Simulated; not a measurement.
**SnSe (Fm-3m): a volume series of phonon spectra**

Which modes of SnSe drive its thermal expansion?

Calculated with an electronic-structure code; DFT LDA, scalar-relativistic, plane waves, PAW.

## 1. The structure

Symmetry: Fm-3m, No. 225, cubic system. Conventional cell: a = 6.020 Å, b = 6.020 Å, c = 6.020 Å, α = 90.00°, β = 90.00°, γ = 90.00°. Sn has 6 Se at 3.01 Å nearest. Se has 6 Sn at 3.01 Å nearest. Farther neighbours and most contacts between anions are not listed.

## 2. Probe on a coarse mesh

Before spending time, one coarse run tells the gap and the pressure of the starting cell.

The input, input.yaml:

```yaml
crystal:
  lattice:
    - [0.0, 3.01, 3.01]
    - [3.01, 0.0, 3.01]
    - [3.01, 3.01, 0.0]
  atoms:
    - { symbol: Sn, position: [0.0, 0.0, 0.0] }
    - { symbol: Se, position: [0.5, 0.5, 0.5] }
kpoints:
  mp_grid: { grid: [6, 6, 6] }
hamiltonian:
  xc: lda
scf:
  occupations: { method: gaussian, width: 0.1 }
output:
  forces: true
  stress: true
  eigenvalues: true
```

The run is started by

```bash
dft run input.yaml --threads 2 --pin off --max-ram 5120MiB --backend cpu --events-out ev --progress --plain --runs-dir out
```

Numbers of over 12 decimals in the logs are rounded to 6 here.

Log:

```text
Engine: dft, aarch64-unknown-linux-gnu
Pseudopotentials: kind: paw
Pseudopotential: Sn, paw, valence charge 14, recommended cutoff 420 eV (normal), Sn.paw
Pseudopotential: Se, paw, valence charge 16, recommended cutoff 420 eV (normal), Se.paw
Functional definition: SPW92
  exchange = slater_x
  correlation = pw_c
Crystal: 2 atoms, lattice volume = 54.542 Å³
Basis set: ecut = 420 eV, 1067 PW (Γ)
Bands: 19, of which v1, the nominal top of the filled ones, is band 15 counted from 1 (14 counted from 0)
Symmetry: 48 space group operations
Space group: Fm-3m (ITA 225), of the structure as read, at distance tolerance 3.8e-5 Å
k-points: 16 of 216
Non-local potential: Sn, projectors of the file, l = 0: 2, l = 1: 2, l = 2: 2, l = 3: 2
Non-local potential: Se, projectors of the file, l = 0: 2, l = 1: 2, l = 2: 3, l = 3: 1
PAW form: soft (Blöchl's): semilocal exchange-correlation on the pseudo side does not see the compensation charge
PAW frozen core: Sn, regenerated for the run's functional, and the local potential with it (the file was generated under x = pbe(κ = 0.804, μ = 0.219515), c = pbe(β = 0.066725))
PAW frozen core: Se, regenerated for the run's functional, and the local potential with it (the file was generated under x = pbe(κ = 0.804, μ = 0.219515), c = pbe(β = 0.066725))
PAW one-centre angular grid: Sn, 590 points (default); XC on 64 Gauss nodes
PAW one-centre angular grid: Se, 590 points (default); XC on 64 Gauss nodes
Initial density: superposition of atomic densities (neutral atoms: chi_scale 0, normalization atom), corrected by the library's trained network
Initial wavefunctions: pseudopotential atomic-orbital guess
Functional: x = slater, c = lda
SCF iter   1: F=—  HF=-11263.645297 eV  |F-HF|=—  |Δ(HF+E_count)|=         —  Δρ=5.02e-3  dr2=9.16e-3  ethr=1.77e-3  ⟨swp⟩=5.6  Hψ=1429  notcnv=0
preconditioner: auto → none  [insulator: Δε(μ)=0.625 eV  Ē_g=17.258 eV  σ=0.100 eV  W_gap=1.00  n_scr=14 (ndim 8)  ℏωp=22.5 eV  f_vac=0.016  D(μ)=0.00/eV (n_scr^D=0)  ε∞_Penn≈2.7]
SCF iter   2: F=—  HF=-11263.640105 eV  |F-HF|=—  |Δ(HF+E_count)|=   5.19e-3  Δρ=2.15e-3  dr2=1.16e-3  ethr=3.05e-5  ⟨swp⟩=2.9  Hψ=604  notcnv=0
SCF iter   3: F=—  HF=-11263.639786 eV  |F-HF|=—  |Δ(HF+E_count)|=   3.19e-4  Δρ=5.88e-4  dr2=3.63e-4  ethr=3.86e-6  ⟨swp⟩=2.0  Hψ=464  notcnv=0
SCF iter   4: F=—  HF=-11263.639669 eV  |F-HF|=—  |Δ(HF+E_count)|=   1.17e-4  Δρ=2.18e-4  dr2=1.18e-5  ethr=1.21e-6  ⟨swp⟩=2.5  Hψ=532  notcnv=0
SCF iter   5: F=—  HF=-11263.639669 eV  |F-HF|=—  |Δ(HF+E_count)|=   5.73e-8  Δρ=2.55e-5  dr2=3.28e-7  ethr=3.93e-8  ⟨swp⟩=2.6  Hψ=534  notcnv=0
SCF iter   6: F=-11263.639668 eV  HF=-11263.639668 eV  |F-HF|=1.26e-8  |Δ(HF+E_count)|=   2.57e-7  Δρ=8.74e-6  dr2=3.73e-8  ethr=3.33e-10  ⟨swp⟩=6.2  Hψ=1454  notcnv=0
SCF 1 converged in 6 iterations: F = -11263.639668 eV  dr2 = 3.73e-8
  greatest PAW one-centre occupation: 1.000 electrons in one spin orbital (limit 2), on the Se atom at site 1 (counted from 0), in its partial waves of l = 2
SCF converged after 6 iterations
Free energy (F): -11263.639668 eV
Harris-Foulkes:  -11263.639668 eV  (|F-HF|=1.26e-8)
Internal energy: -11263.639668 eV  (E = F + TS)
E sigma→0 (E₀):  -11263.639668 eV
Entropy (-TS):   -0.000000 eV (-0.000 meV/atom)
Fermi energy:    8.939041 eV
--- Per-component energies (eV) ---
  E_band       = -487.528819
  E_kinetic    = 304.400409
  E_local      = -3337.653235  (includes V_loc(G=0)·N_el)
  E_nonlocal   = -617.523377
  E_hartree    = 1748.375124
  E_xc         = -483.094021
  E_vxc        = -197.373669  (∫ρ·V_xc dr)
  E_paw        = -5818.400254  (= ΣΔE_a)
  E_vpaw       = -136.137317  (= ΣTr[D̂ρ^β])
  E_aug_tail   = -0.000588  (compensation charges beyond the density's cutoff)
  E_ewald      = -3062.385987
  E_core_change = 2.642261  (= ΣΔE_core)
  E_smearing   = -0.000000  (= −TS)
  E_closure    = 0.000000  (closes the sum)
  Σ components = -11263.639668   (vs F -11263.639668, Δ=0.00e0)
--- Forces (eV/Å), atoms counted from 1 ---
  atom   1  Sn    -0.00000000    -0.00000000     0.00000000
  atom   2  Se     0.00000000    -0.00000000    -0.00000000
  max |Σ_I F_I| component: 2.29e-29 eV/Å
--- Stress (GPa, compression-positive) ---
       -3.673677      -0.000000      -0.000000
       -0.000000      -3.673677      -0.000000
       -0.000000       0.000000      -3.673677
  P = ⅓ Tr σ = -3.6737 GPa (-36.737 kbar)
--- Band table (eV; the first three rows and the last of 16) ---
  k-point 0: bands = [... 11 lower, 3.5030, 6.5678, 6.5678, 6.5678, 12.9552, 12.9552, 12.9552, 14.6235]
  k-point 1: bands = [... 11 lower, 2.6252, 6.6058, 6.6058, 7.2293, 11.6506, 11.8684, 11.8684, 14.5851]
  k-point 2: bands = [... 11 lower, 1.2595, 6.7287, 6.7287, 8.1015, 10.0771, 10.4960, 10.4960, 15.4388]
  k-point 15: bands = [... 11 lower, 1.8945, 3.6307, 4.5193, 6.9622, 11.2964, 12.7161, 14.0393, 14.7595]
```

It took 1.1 s on 2 threads of Arm Neoverse V1, shared host; peak memory 0.29 GiB; 1.2 s of CPU time.

Numbers from this step:

| Item | Value |
| --- | --- |
| pressure | -3.674 GPa |
| volume per atom | 27.27 Å³ |
| gap on the k-mesh | 0.6042 eV |

The start is under -3.7 GPa at this level and looks like an insulator or semiconductor on this mesh.

## 3. Relaxation

Phonons are second derivatives about a minimum, so cell and atoms are relaxed first, inside the symmetry of the start.

input.yaml, the sections that differ from step 2:

```yaml
kpoints:
  mp_grid: { grid: [8, 8, 8] }
scf:
  occupations: { method: gaussian, width: 0.02 }
relax:
  adjacent_minimum: "off"
  f_tol: 0.005
  max_steps: 80
  cell: { stress_tol: 0.05 }
# crystal, hamiltonian, output: as in step 2
```

Log:

```text
[...]
Crystal: 2 atoms, lattice volume = 54.542 Å³
Basis set: ecut = 420 eV, 1067 PW (Γ)
Bands: 19, of which v1, the nominal top of the filled ones, is band 15 counted from 1 (14 counted from 0)
Symmetry: 48 space group operations
[...]
k-points: 29 of 512
[...]
SCF iter   1: F=—  HF=-11263.626818 eV  |F-HF|=—  |Δ(HF+E_count)|=         —  Δρ=5.05e-3  dr2=7.67e-3  ethr=1.77e-3  ⟨swp⟩=6.2  Hψ=2706  notcnv=0
[...]
SCF iter   6: F=-11263.621727 eV  HF=-11263.621727 eV  |F-HF|=2.44e-8  |Δ(HF+E_count)|=   2.76e-7  Δρ=1.04e-5  dr2=4.48e-8  ethr=3.33e-10  ⟨swp⟩=5.9  Hψ=2601  notcnv=0
SCF 1 converged in 6 iterations: F = -11263.621727 eV  dr2 = 4.48e-8
[...]
relax step   1: F+E_penalty+E_count = -11263.62172722 eV  Δ(F+E_penalty+E_count) = +0.000e0 eV  max|allowed force component| = 8.382e-31 eV/Å  Δτ_max = 0.0000 Å  P = -3.360 GPa  Ω = 54.542 Å³  (6 SCF iters, dr2 threshold 1.00e-7 eV, accepted)
Crystal: 2 atoms, lattice volume = 49.596 Å³
Basis set: ecut = 420 eV, 941 PW (Γ)
[...]
iter 1 solved again at ethr=3.75e-5 eV; its pass at ethr=3.10e-3 eV (dr2=1.12e-2 eV) is discarded
[...]
SCF iter   6: F=-11263.650648 eV  HF=-11263.650648 eV  |F-HF|=2.89e-10  |Δ(HF+E_count)|=   1.22e-8  Δρ=1.00e-6  dr2=4.41e-10  ethr=1.21e-10  ⟨swp⟩=2.8  Hψ=2209  notcnv=0
SCF 2 converged in 6 iterations: F = -11263.650648 eV  dr2 = 4.41e-10
relax step   2: F+E_penalty+E_count = -11263.65064835 eV  Δ(F+E_penalty+E_count) = -2.892e-2 eV  max|allowed force component| = 5.074e-31 eV/Å  Δτ_max = 0.0000 Å  P = +2.007 GPa  Ω = 49.596 Å³  energy of the carried Pulay correction = +9.186e-4 eV  (6 SCF iters, dr2 threshold 2.00e-7 eV, accepted)
Crystal: 2 atoms, lattice volume = 51.337 Å³
Basis set: ecut = 420 eV, 965 PW (Γ)
[...]
SCF iter   5: F=-11263.659732 eV  HF=-11263.659732 eV  |F-HF|=4.25e-9  |Δ(HF+E_count)|=   7.79e-7  Δρ=1.40e-5  dr2=7.56e-8  ethr=6.67e-10  ⟨swp⟩=3.0  Hψ=2437  notcnv=0
SCF 3 converged in 5 iterations: F = -11263.659732 eV  dr2 = 7.56e-8
relax step   3: F+E_penalty+E_count = -11263.65973153 eV  Δ(F+E_penalty+E_count) = -9.083e-3 eV  max|allowed force component| = 6.903e-31 eV/Å  Δτ_max = 0.0000 Å  P = -0.206 GPa  Ω = 51.337 Å³  energy of the carried Pulay correction = +5.823e-4 eV  (5 SCF iters, dr2 threshold 2.00e-7 eV, accepted)
[...]
relax step   4: F+E_penalty+E_count = -11263.65987600 eV  Δ(F+E_penalty+E_count) = -1.445e-4 eV  max|allowed force component| = 4.910e-31 eV/Å  Δτ_max = 0.0000 Å  P = -0.011 GPa  Ω = 51.170 Å³  energy of the carried Pulay correction = +6.139e-4 eV  (6 SCF iters, dr2 threshold 1.06e-7 eV, accepted)
[...]
SCF iter   6: F=-11263.659287 eV  HF=-11263.659287 eV  |F-HF|=1.82e-12  |Δ(HF+E_count)|=    0.00e0  Δρ=1.30e-8  dr2=3.14e-14  ethr=1.00e-12  ⟨swp⟩=4.0  Hψ=2219  notcnv=0
SCF 5 converged in 6 iterations: F = -11263.659287 eV  dr2 = 3.14e-14
relax step   5: F+E_penalty+E_count = -11263.65928695 eV  Δ(F+E_penalty+E_count) = +5.891e-4 eV  max|allowed force component| = 7.478e-31 eV/Å  Δτ_max = 0.0000 Å  P = -0.014 GPa  Ω = 51.170 Å³  stress off target by 1.44e-2 GPa  SCF on the basis re-selected at this cell (its energy is not comparable with the rows above)  (6 SCF iters)
basis re-selected at this cell: Δ(F+E_penalty+E_count) = +5.891e-4 eV, ΔP = -0.004 GPa vs the last step (what re-selecting the basis moved, of the pressure what is left beyond the Pulay correction that the steps carried, after the strain that the cell walked since its last selection, with what the two solves' SCF thresholds leave and, on support functions, any second-order correction that the steps lacked; it is no m [...]
SCF converged after 6 iterations
Free energy (F): -11263.659287 eV
[...]
Internal energy: -11263.659287 eV  (E = F + TS)
E sigma→0 (E₀):  -11263.659287 eV
Fermi energy:    9.943308 eV
[...]
--- Stress (GPa, compression-positive) ---
       -0.014442      -0.000000      -0.000000
       -0.000000      -0.014442       0.000000
       -0.000000      -0.000000      -0.014442
  P = ⅓ Tr σ = -0.0144 GPa (-0.144 kbar)
--- Band table (eV; the first three rows and the last of 29) ---
  k-point 0: bands = [... 11 lower, 4.6783, 7.3505, 7.3505, 7.3505, 14.1563, 14.1563, 14.1563, 15.5111]
  k-point 1: bands = [... 11 lower, 3.9813, 7.3720, 7.3720, 7.8997, 13.2135, 13.3556, 13.3556, 15.4881]
  k-point 2: bands = [... 11 lower, 2.7427, 7.4455, 7.4455, 8.7131, 11.8880, 12.1233, 12.1233, 15.7987]
  k-point 28: bands = [... 11 lower, 2.5015, 4.6061, 4.6061, 8.9054, 11.1602, 14.5343, 14.5343, 17.1022]
--- Relaxed structure (4 steps of the walk, 4 accepted, 1 SCFs on fresh bases) ---
  F+E_penalty+E_count = -11263.65928695 eV   max|allowed force component| = 7.478e-31 eV/Å   (the final SCF, on the basis selected at the relaxed cell)
  cell:  # Å, volume = 51.1699 Å³
    - [0, 2.946648, 2.946648]
    - [2.946648, 0, 2.946648]
    - [2.946648, 2.946648, 0]
  atoms:
    - { symbol: Sn, position: [0, 0, 0] }
    - { symbol: Se, position: [0.5, 0.5, 0.5] }
```

Run time: 5 s. Hardware: 2 threads; peak memory 0.34 GiB.

Step by step:

```
step  energy less that of the first step (eV)  largest force component (eV/Å)  pressure (GPa)  volume (Å³)
   1                                   0.0000                          0.0000           -3.36        54.54
   2                                  -0.0289                          0.0000            2.01        49.60
   3                                  -0.0380                          0.0000           -0.21        51.34
   4                                  -0.0381                          0.0000           -0.01        51.17
  5*                                  -0.0376                          0.0000           -0.01        51.17
```

Relaxation steps marked * repeat the geometry before them on a plane-wave basis chosen anew for their cell, so energy and pressure can jump there.

Forces are held to the 48 operations that the run works with; a distortion that breaks them can't arise in this run.

```
conventional cell, symmetrised  before  after  change
                         a (Å)   6.020  5.893  -2.1 %
                         b (Å)   6.020  5.893  -2.1 %
                         c (Å)   6.020  5.893  -2.1 %
              volume (Å³/atom)   27.27  25.58  -6.2 %
```

Final coordinates:

```
Sn Se
1.0
     0.00000    2.94665    2.94665
     2.94665    0.00000    2.94665
     2.94665    2.94665    0.00000
Sn Se
1 1
Direct
  0.00000 0.00000 0.00000
  0.50000 0.50000 0.50000
```

This step gave:

```yaml
pressure: -0.01444 GPa
gap_on_the_k_mesh: 0.7772 eV
volume_per_atom: 25.58 Å³
```

The relaxation ends with a pressure of -0.01 GPa.

## 4. Tight relaxation

The relaxation is repeated with tighter thresholds on force and stress, since phonons are sensitive to what is left; a change of mesh or smearing in the input moves the cell too.

The input, input.yaml:

```yaml
crystal:
  lattice:
    - [0.0, 2.94664777, 2.94664777]
    - [2.94664777, 0.0, 2.94664777]
    - [2.94664777, 2.94664777, 0.0]
  atoms:
    - { symbol: Sn, position: [0.0, 0.0, 0.0] }
    - { symbol: Se, position: [0.5, 0.5, 0.5] }
kpoints:
  mp_grid: { grid: [8, 8, 8] }
hamiltonian:
  xc: lda
scf:
  occupations: { method: fixed }
output:
  forces: true
  stress: true
  eigenvalues: true
  write_density: true
  write_potential: true
  elf: true
  volumetric_format: npy
relax:
  adjacent_minimum: "off"
  f_tol: 0.001
  max_steps: 60
  cell: { stress_tol: 0.01 }
```

Log:

```text
[...]
Crystal: 2 atoms, lattice volume = 51.170 Å³
Basis set: ecut = 420 eV, 965 PW (Γ)
Bands: 19, of which v1, the nominal top of the filled ones, is band 15 counted from 1 (14 counted from 0)
Symmetry: 48 space group operations
[...]
k-points: 29 of 512
[...]
SCF iter   1: F=—  HF=-11263.664309 eV  |F-HF|=—  |Δ(HF+E_count)|=         —  Δρ=5.34e-3  dr2=7.70e-3  ethr=1.77e-3  ⟨swp⟩=5.0  Hψ=2289  notcnv=0  defer=43
[...]
SCF iter   6: F=-11263.659287 eV  HF=-11263.659287 eV  |F-HF|=3.02e-10  |Δ(HF+E_count)|=   8.84e-8  Δρ=7.60e-6  dr2=1.58e-8  ethr=3.33e-10  ⟨swp⟩=9.9  Hψ=4117  notcnv=0
SCF 1 converged in 6 iterations: F = -11263.659287 eV  dr2 = 1.58e-8
[...]
relax step   1: F+E_penalty+E_count = -11263.65928695 eV  Δ(F+E_penalty+E_count) = +0.000e0 eV  max|allowed force component| = 1.167e-30 eV/Å  Δτ_max = 0.0000 Å  P = -0.014 GPa  Ω = 51.170 Å³  (6 SCF iters, dr2 threshold 1.00e-7 eV, accepted)
Crystal: 2 atoms, lattice volume = 51.150 Å³
[...]
SCF iter   4: F=-11263.659291 eV  HF=-11263.659291 eV  |F-HF|=5.28e-11  |Δ(HF+E_count)|=  2.67e-10  Δρ=7.20e-7  dr2=1.22e-10  ethr=1.73e-12  ⟨swp⟩=8.0  Hψ=3221  notcnv=0
SCF 2 converged in 4 iterations: F = -11263.659291 eV  dr2 = 1.22e-10
relax step   2: F+E_penalty+E_count = -11263.65929110 eV  Δ(F+E_penalty+E_count) = -4.148e-6 eV  max|allowed force component| = 4.339e-30 eV/Å  Δτ_max = 0.0000 Å  P = +0.009 GPa  Ω = 51.150 Å³  energy of the carried Pulay correction = +3.822e-6 eV  (4 SCF iters, dr2 threshold 5.19e-10 eV, accepted)
[...]
SCF iter   1: F=—  HF=-11263.659290 eV  |F-HF|=—  |Δ(HF+E_count)|=         —  Δρ=6.81e-7  dr2=1.75e-10  ethr=6.98e-8  ⟨swp⟩=3.1  Hψ=3862  notcnv=0  defer=51
eigensolver tolerance schedule: the retry pair's looser diagonalisation over-reported the residual by 119915.89 of it (diagonalisation noise at an unbounded share of the residual, at the tolerance the schedule requests for it); recorded, not acted on — ethr = c·dr2/N_el stays at c = 1.0e-1
SCF iter   2: F=—  HF=-11263.659291 eV  |F-HF|=—  |Δ(HF+E_count)|=   1.05e-6  Δρ=4.08e-7  dr2=2.74e-11  ethr=5.82e-13 (applied; sched 1.00e-12)  ⟨swp⟩=3.6  Hψ=1303  notcnv=0  defer=35
[...]
SCF iter   4: F=-11263.659291 eV  HF=-11263.659291 eV  |F-HF|=0.00e0  |Δ(HF+E_count)|=    0.00e0  Δρ=1.67e-8  dr2=1.46e-13  ethr=1.00e-12  ⟨swp⟩=6.2  Hψ=3024  notcnv=0
SCF 3 converged in 4 iterations: F = -11263.659291 eV  dr2 = 1.46e-13
relax step   3: F+E_penalty+E_count = -11263.65929110 eV  Δ(F+E_penalty+E_count) = -2.910e-11 eV  max|allowed force component| = 3.944e-31 eV/Å  Δτ_max = 0.0000 Å  P = +0.009 GPa  Ω = 51.150 Å³  stress off target by 9.24e-3 GPa  SCF on the basis re-selected at this cell (its energy is not comparable with the rows above)  (4 SCF iters)
basis re-selected at this cell: Δ(F+E_penalty+E_count) = -2.910e-11 eV, ΔP = -0.000 GPa vs the last step (what re-selecting the basis moved, of the pressure what is left beyond the Pulay correction that the steps carried, after the strain that the cell walked since its last selection, with what the two solves' SCF thresholds leave and, on support functions, any second-order correction that the steps lacked; it is no  [...]
SCF converged after 4 iterations
Free energy (F): -11263.659291 eV
[...]
Internal energy: -11263.659291 eV  (E = F + TS)
E sigma→0 (E₀):  -11263.659291 eV
Fermi energy:    9.561648 eV
[...]
--- Stress (GPa, compression-positive) ---
        0.009241       0.000000      -0.000000
       -0.000000       0.009241      -0.000000
       -0.000000       0.000000       0.009241
  P = ⅓ Tr σ = 0.0092 GPa (0.092 kbar)
--- Band table (eV; the first three rows and the last of 29) ---
  k-point 0: bands = [... 11 lower, 4.6858, 7.3554, 7.3554, 7.3554, 14.1639, 14.1639, 14.1639, 15.5168]
  k-point 1: bands = [... 11 lower, 3.9877, 7.3769, 7.3769, 7.9055, 13.2205, 13.3626, 13.3626, 15.4939]
  k-point 2: bands = [... 11 lower, 2.7478, 7.4505, 7.4505, 8.7195, 11.8949, 12.1296, 12.1296, 15.8048]
  k-point 28: bands = [... 11 lower, 2.5063, 4.6097, 4.6097, 8.9116, 11.1666, 14.5410, 14.5410, 17.1099]
--- Relaxed structure (2 steps of the walk, 2 accepted, 1 SCFs on fresh bases) ---
[...]
cell:  # Å, volume = 51.1498 Å³
    - [0, 2.946262, 2.946262]
    - [2.946262, 0, 2.946262]
    - [2.946262, 2.946262, 0]
  atoms:
    - { symbol: Sn, position: [0, 0, 0] }
    - { symbol: Se, position: [0.500000, 0.500000, 0.500000] }
```

Run time: 2.9 s. Hardware: 2 threads; peak memory 0.33 GiB.

Little changed from the start: no atom moved by 0.005 Å and no cell edge by 0.1 %.

Numbers from this step:

| Property | Result |
| --- | --- |
| pressure | 0.009241 GPa |
| gap on the k-mesh | 0.7766 eV |
| volume per atom | 25.57 Å³ |

Valence density in the ac plane of the conventional cell at fractional y = 0.000, with atoms of Sn and Se within 0.2 Å of it. It is the smooth field of the valence electrons, not physical close to the nuclei.

Ten steps, logarithmic in the rise over the least value, from '0' (0 e/Å³) to '9' (31 e/Å³), each cell a mean:
```
7521114896210147
5310012453100124
2100001121000011
1000000110000000
1100000110000001
3210001232100012
7421013564200136
9731125786311259
9621014775211148
5310012453100124
2100001121000011
1000000010000001
1000000111000001
3210001232100012
6420013674210135
8631125997311257
```
Columns run along a (5.9 Å), rows up along c (5.9 Å), edges of the conventional cell, whose origin can differ from the input's. Atoms in or near the plane, at fractional coordinates: Sn at (0.00, 0.00), Sn at (0.50, 0.50), Se at (0.50, 0.00), Se at (0.00, 0.50).

ELF in the ac plane of the conventional cell at fractional y = 0.000, with atoms of Sn and Se within 0.2 Å of it. It is the smooth field of the valence electrons, not physical close to the nuclei.

Ten even steps from '0' (0.01) to '9' (0.77), each cell a mean:
```
0144699548974430
2343489999963343
4432258998732334
4421124665311234
8752123443211367
9985234434323799
7997443112435898
2798442001346994
4897443001446995
9996334323434899
9873233444322589
6531123444211246
4321136787521234
3432379999852344
1243589879974431
0134699427984420
```
Columns run along a (5.9 Å), rows up along c (5.9 Å), edges of the conventional cell, whose origin can differ from the input's. Atoms in or near the plane, at fractional coordinates: Sn at (0.00, 0.00), Sn at (0.50, 0.50), Se at (0.50, 0.00), Se at (0.00, 0.50).

Electrostatic potential energy in the ac plane of the conventional cell at fractional y = 0.000, with atoms of Sn and Se within 0.2 Å of it. With pseudopotentials it is smooth inside the atoms' cores, unlike the true potential.

Values in eV, 16 rows by 16 columns, each cell a mean:
```
34 11 -7  5  9  1 -9 -1  1 -7 -6  8  8 -2 -2 28
 1 -7 -2  8 11  7 -5 -9 -9 -9  2 10 10  3 -7 -2
-4  0  7 11 12 11  7  1  0  5 10 12 12  9  3 -2
 8  9 11 12 13 12 11  9  9 10 12 12 12 12 10  8
 7  9 11 12 12 11  8  5  4  7 10 12 12 12 10  8
-7 -2  7 11 11  7 -2 -7 -7 -5  3 10 12 10  2 -6
-5 -9 -2  9  9  0 -7 11 18 -1 -5  7 10  5 -9 -7
 4 -5 -7  7  8 -4  1 34 37 18 -7  4  9  0 -9  1
 1 -7 -6  8  8 -2 -2 28 34 11 -7  5  9  1 -9 -1
-9 -9  2 10 10  3 -7 -2  1 -7 -2  8 11  7 -5 -9
 0  5 10 12 12  9  3 -2 -4  0  7 11 12 11  7  1
 9 10 12 12 12 12 10  8  8  9 11 12 13 12 11  9
 4  7 10 12 12 12 10  8  7  9 11 12 12 11  8  5
-7 -5  3 10 12 10  2 -6 -7 -2  7 11 11  7 -2 -7
18 -1 -5  7 10  5 -9 -7 -5 -9 -2  9  9  0 -7 11
37 18 -7  4  9  0 -9  1  4 -5 -7  7  8 -4  1 34
```
Columns run along a (5.9 Å; values clipped at the 3rd and 97th percentile), rows up along c (5.9 Å), edges of the conventional cell, whose origin can differ from the input's. Atoms in or near the plane, at fractional coordinates: Sn at (0.00, 0.00), Sn at (0.50, 0.50), Se at (0.50, 0.00), Se at (0.00, 0.50).

The residual pressure is 0.0092 GPa, small enough for phonons.

(Part 1 of 4 ends here.)

[Logs are printed without paths, hosts, clocks, repeated set-up lines and the standing remarks that a program may print on its own settings, such as how far it seeks lower states.]

[Hosts, paths, dates, database ids (printed as entryN), source tags and the programs' standing remarks are cut or masked in the printed files.]

[A step with changed settings may run another functional than the one named; its input shows which.]

[Of the runs on displaced cells, only some may be shown.]
